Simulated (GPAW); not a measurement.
# Energy-loss spectra of KBr at finite momentum

Aim: the loss function of KBr against energy and momentum transfer, as electron energy-loss or inelastic X-ray scattering sees it.

Program: GPAW 26.7.0. Level of theory: DFT, LDA, plane-wave PAW (GPAW data sets), scalar-relativistic, RPA, finite momentum transfer. Results are calculated unless marked as measured.

### 1. The structure

Symmetry: Fm-3m, No. 225, cubic system. The conventional cell has a = 6.600 Å, b = 6.600 Å, c = 6.600 Å, α = 90.00°, β = 90.00°, γ = 90.00°. Br has 6 K at 3.30 Å nearest. K has 6 Br at 3.30 Å nearest. Farther neighbours and most contacts between anions are not listed.

As a file:

```cif
data_structure
_symmetry_space_group_name_H-M 'Fm-3m'
_symmetry_Int_Tables_number 225
_cell_length_a 6.6000
_cell_length_b 6.6000
_cell_length_c 6.6000
_cell_angle_alpha 90.000
_cell_angle_beta 90.000
_cell_angle_gamma 90.000
_cell_volume 287.50
loop_
_atom_site_label
_atom_site_type_symbol
_atom_site_symmetry_multiplicity
_atom_site_Wyckoff_symbol
_atom_site_fract_x
_atom_site_fract_y
_atom_site_fract_z
_atom_site_occupancy
Br1 Br 4 b 0.50000 0.00000 0.00000 1
K1 K 4 a 0.00000 0.00000 0.00000 1
```

### 2. Ground state

The self-consistent density comes first; it also tells whether there is a gap, which decides the occupations and the need for a Drude term.

This step: DFT, LDA, plane-wave PAW (GPAW data sets), scalar-relativistic, ground state (GPAW 26.7.0).

The input, gs.py:

```python
from ase import Atoms
from ase.dft.bandgap import bandgap
from gpaw import GPAW, PW, FermiDirac

atoms = Atoms(['Br', 'K'],
              cell=[[0.000000000000, 3.300000000000, 3.300000000000],
                    [3.300000000000, 0.000000000000, 3.300000000000],
                    [3.300000000000, 3.300000000000, 0.000000000000]],
              scaled_positions=[[0.500000000000, 0.500000000000, 0.500000000000],
                                [0.000000000000, 0.000000000000, 0.000000000000]],
              pbc=[True, True, True])
atoms.calc = GPAW(mode=PW(450), xc='LDA', kpts={'size': (6, 6, 6), 'gamma': True},
                  occupations=FermiDirac(0.05), maxiter=150, txt='gs.txt')
print('energy (eV)', atoms.get_potential_energy())
print('Fermi level (eV)', atoms.calc.get_fermi_level())
print('valence electrons', atoms.calc.get_number_of_electrons())
print('gap (eV)', bandgap(atoms.calc, output=None)[0])
print('direct gap (eV)', bandgap(atoms.calc, direct=True, output=None)[0])
atoms.calc.write('gs.gpw')
```

The run is started by

```sh
OMP_NUM_THREADS=1 python gs.py
```

Numbers of over 12 decimals in the logs are rounded to 6 here.

The program printed:

```text
__  _  _
 | _ |_)|_||  |
 |__||  | ||/\| - 26.7.0

Versions:
  Python: 3.12.14
  ASE:    3.29.0
  Numpy:  2.5.5
  Scipy:  1.18.1
  Libxc:  7.0.0

Input parameters:
  mode=PW(ecut=450.000000),
  kpts=MonkhorstPack(size=(6, 6, 6), gamma=True),
  maxiter=150,
  occupations=Occupations(name='fermi-dirac', width=0.05, fixmagmom=False),
  xc=XC(name='LDA')

Diagonalizing LCAO Hamiltonian
Converting LCAO to pw mode

[...]
|          1 |       -12.833 |     2.000 |
|          2 |       -11.622 |     2.000 |
[...]
|          7 |        -0.480 |     2.000 |
|          8 |         3.557 |     0.000 |

Gap: 4.037 eV
Transition (v -> c):
  (s=0, k=0, n=7, [0.00, 0.00, 0.00]) -> (s=0, k=0, n=8, [0.00, 0.00, 0.00])
No difference between direct/indirect transitions

--- standard output ---
energy (eV) -6.981031
Fermi level (eV) 1.256359
valence electrons 16.0
gap (eV) 4.037363
direct gap (eV) 4.037363
[key lines of the parts left out:]
Converged in 8 steps
Free energy:      -6.981031
dipole moment: (-23.977906, -23.977906, -23.977906)  # |e|*Ang
```

Elapsed: 6.6 s, on 1 thread of Arm Neoverse V1, shared host; peak memory 0.13 GiB.

This step gave:

| Property | Result |
| --- | --- |
| energy | -6.981 eV |
| Fermi energy | 1.256 eV |
| gap on the k-mesh | 4.037 eV |
| direct gap on the mesh | 4.037 eV |
| electrons | 16 |

There is a gap, 4.04 eV on this mesh (points off the mesh can give less).

### 3. Bands for the response

At the fixed density, many empty bands are solved on the mesh of the response, since the spectrum sums over them.

This step: DFT, LDA, plane-wave PAW (GPAW data sets), scalar-relativistic, bands at fixed density (GPAW 26.7.0).

The input, nscf.py:

```python
from ase.dft.bandgap import bandgap
from gpaw import GPAW, FermiDirac

calc = GPAW('gs.gpw').fixed_density(kpts={'size': (16, 16, 16), 'gamma': True}, nbands=49, convergence={'bands': 43},
                                    occupations=FermiDirac(0.001), txt='nscf.txt')
print('gap (eV)', bandgap(calc, output=None)[0])
print('direct gap (eV)', bandgap(calc, direct=True, output=None)[0])
print('top band over the Fermi level (eV)', min(calc.get_eigenvalues(kpt=k)[42] for k in range(len(calc.get_ibz_k_points()))) - calc.get_fermi_level())
calc.write('full.gpw', mode='all')
```

The run is started by

```sh
OMP_NUM_THREADS=1 python nscf.py
```

The program printed:

```text
Diagonalizing LCAO Hamiltonian
Converting LCAO to pw mode
convergence criteria:
- Maximum integral of absolute [eigenst]ate change: 4e-08 eV^2 / valence electron
maximum number of iterations: 150

SCF iterations
|iter     |      energy | eigst |  dens |
|iter:   1||             | +3.77 |       |
|iter:   2||             | +2.45 |       |
|iter:   3||             | +1.38 |       |
[...]
|iter:  13||             | -6.68 |       |
|iter:  14||             | -7.08 |       |
|iter:  15||             | -7.47c|       |
SCF steps: 15
  __  _  _
 | _ |_)|_||  |
 |__||  | ||/\| - 26.7.0

Versions:
  Python: 3.12.14
  ASE:    3.29.0
  Numpy:  2.5.5
  Scipy:  1.18.1
  Libxc:  7.0.0

Input parameters:
  mode=PW(ecut=450.000000),
  convergence={'bands': 43},
  gpts=array([24, 24, 24]),
  kpts=MonkhorstPack(size=(16, 16, 16), gamma=True),
  maxiter=150,
  nbands=49,
  occupations=Occupations(name='fermi-dirac', width=0.001, fixmagmom=False),
  parallel={},
  xc=XC(name='LDA')

--- standard output ---
gap (eV) 4.037363
direct gap (eV) 4.037363
top band over the Fermi level (eV) 29.882015
```

Elapsed: 5.2 min, on 1 thread; peak memory 0.36 GiB.

### 4. Loss at finite momentum

At finite momentum transfer the loss function −Im 1/ε shows plasmons and single-particle transitions.

This step: DFT, LDA, plane-wave PAW (GPAW data sets), scalar-relativistic, RPA, finite momentum transfer (GPAW 26.7.0).

The input, eels.py:

```python
import numpy as np
from gpaw.response.df import DielectricFunction

df = DielectricFunction('full.gpw', frequencies={'type': 'nonlinear', 'domega0': 0.03, 'omega2': 8},
                        ecut=50,
                        eta=0.1,
                        nbands=43,
                        txt='df.txt')
for i, q_c in enumerate([[0.0000000000, 0.0625000000, 0.0000000000], [0.0000000000, 0.1875000000, 0.0000000000], [0.0000000000, 0.3125000000, 0.0000000000], [0.0000000000, 0.5000000000, 0.0000000000], [0.0000000000, 0.7500000000, 0.0000000000], [0.0000000000, 1.0000000000, 0.0000000000]]):
    df.get_eels_spectrum(xc='RPA', q_c=np.array(q_c), filename=f'eels_{i}.csv')
```

The run is started by

```sh
OMP_NUM_THREADS=1 python eels.py
```

The program printed:

```text
Using integrator: PointIntegrator
NonLinearFrequencyDescriptor(from 0.000 to 62.602 eV, 493 points)
Nonperiodic BCs:  [False False False]
Using integrator: PointIntegrator
NonLinearFrequencyDescriptor(from 0.000 to 62.602 eV, 493 points)
Nonperiodic BCs:  [False False False]

Calculating chi0 body with:
    Ground state adapter containing:
    Number of spins: 1
    Number of kpoints: 4096
    Number of irreducible kpoints: 145
    Number of completely occupied states: 8
    Number of partially occupied states: 8

    Linear response parametrization:
    q_c: [0.0, 0.0625, 0.0]
    Number of frequency points: 493
    Planewave cutoff: 50.0
    Number of bands: 43
    Number of planewaves: 59
    Broadening (eta): 0.1

Integrating chi0 body.

Symmetries of q_c:
    Direct symmetries (Uq -> q): 6
    Indirect symmetries (TUq -> q): 0
In total 6 allowed symmetries.

816 groups of equivalent kpoints. 80.078125% reduction.

Integral kind: spectral function
```

Elapsed: 6.4 min, on 1 thread; peak memory 0.32 GiB.

Read-outs, printed or worked out from the files:

```
centre of weight of the strongest loss peak in the window : 12.28 eV
```

The loss function −Im 1/ε(q,E) has structure finer than the step of the table below, so its rows give means over 1 eV, whole bins alone (the curve runs from 0 to 29.9 eV). Peaks (eV: height): q = 0.10 Å⁻¹ 12.7: 1.26, 19.4: 0.737, 24.3: 0.952, 27.3: 1.04; q = 0.31 Å⁻¹ 12.8: 1.15, 16.7: 0.787, 24.3: 0.946, 27.3: 0.956; q = 0.52 Å⁻¹ 12.8: 1.06, 16.7: 0.802, 24.3: 0.945, 27.3: 0.861; q = 0.82 Å⁻¹ 12.8: 0.790, 16.6: 0.790, 24.3: 0.900, 27.1: 0.809; q = 1.24 Å⁻¹ 12.9: 0.552, 20.8: 0.599, 24.3: 0.815, 27.3: 0.745.

The momentum lies along (0.58, -0.58, 0.58); shown as far as the bands summed reach, 30 eV. Table of loss function −Im 1/ε(q,E) by energy loss; means over each step:

| energy loss (eV) | q = 0.10 Å⁻¹ | q = 0.31 Å⁻¹ | q = 0.52 Å⁻¹ | q = 0.82 Å⁻¹ | q = 1.24 Å⁻¹ |
| --- | --- | --- | --- | --- | --- |
| 1 | 7.5e-4 | 7.0e-4 | 6.0e-4 | 4.6e-4 | 2.9e-4 |
| 2 | 0.00168 | 0.00153 | 0.00131 | 9.8e-4 | 6.1e-4 |
| 3 | 0.00323 | 0.00281 | 0.00230 | 0.00165 | 0.00102 |
| 4 | 0.0188 | 0.00970 | 0.00474 | 0.00279 | 0.00171 |
| 5 | 0.0619 | 0.0541 | 0.0325 | 0.00859 | 0.00489 |
| 6 | 0.0927 | 0.0848 | 0.0728 | 0.0436 | 0.0144 |
| 7 | 0.225 | 0.200 | 0.159 | 0.103 | 0.0583 |
| 8 | 0.339 | 0.326 | 0.299 | 0.233 | 0.116 |
| 9 | 0.237 | 0.228 | 0.206 | 0.156 | 0.109 |
| 10 | 0.359 | 0.351 | 0.334 | 0.291 | 0.175 |
| 11 | 0.715 | 0.667 | 0.576 | 0.422 | 0.216 |
| 12 | 0.922 | 0.888 | 0.801 | 0.592 | 0.316 |
| 13 | 0.983 | 0.905 | 0.787 | 0.582 | 0.388 |
| 14 | 0.201 | 0.200 | 0.205 | 0.186 | 0.102 |
| 15 | 0.287 | 0.300 | 0.314 | 0.298 | 0.203 |
| 16 | 0.450 | 0.448 | 0.446 | 0.431 | 0.329 |
| 17 | 0.609 | 0.626 | 0.635 | 0.591 | 0.399 |
| 18 | 0.455 | 0.465 | 0.479 | 0.480 | 0.375 |
| 19 | 0.639 | 0.651 | 0.663 | 0.668 | 0.538 |
| 20 | 0.633 | 0.639 | 0.655 | 0.648 | 0.507 |
| 21 | 0.512 | 0.543 | 0.578 | 0.602 | 0.534 |
| 22 | 0.537 | 0.542 | 0.544 | 0.547 | 0.519 |
| 23 | 0.589 | 0.583 | 0.588 | 0.601 | 0.594 |
| 24 | 0.671 | 0.659 | 0.656 | 0.654 | 0.656 |
| 25 | 0.511 | 0.510 | 0.515 | 0.512 | 0.496 |
| 26 | 0.514 | 0.519 | 0.504 | 0.507 | 0.526 |
| 27 | 0.869 | 0.846 | 0.802 | 0.766 | 0.708 |
| 28 | 0.696 | 0.666 | 0.631 | 0.599 | 0.591 |
| 29 | 0.383 | 0.387 | 0.393 | 0.403 | 0.433 |

### 5. Summary of results

```json
{
 "centre of weight of the strongest loss peak in the window (loss at finite momentum, q = 0.10 per Å)": "12.3 eV"
}
```

In words: At q = 0.10 Å⁻¹ the loss function has distinct maxima near 12.6 eV, 19.4 eV, 24.4 eV and 27.3 eV. Loss at finite momentum: the centre of weight of the main loss peak, taken over the points above half height, moves from 12.3 eV at q = 0.10 Å⁻¹ to 12.3 eV at 0.52 Å⁻¹. Heights and fine structure depend on the k-mesh and the broadening typed. The window ends at 30 eV, and stronger loss can lie above it. Excitons are missing, and the LDA gap sets the onset of loss too low as a rule.

[Machine, clock and banner lines and Python warnings are left out of the logs.]

[Logs are printed without paths, hosts, clocks, repeated set-up lines and the standing remarks that a program may print on its own settings, such as how far it seeks lower states.]

[Hosts, paths, dates, database ids (printed as entryN), source tags and the programs' standing remarks are cut or masked in the printed files.]
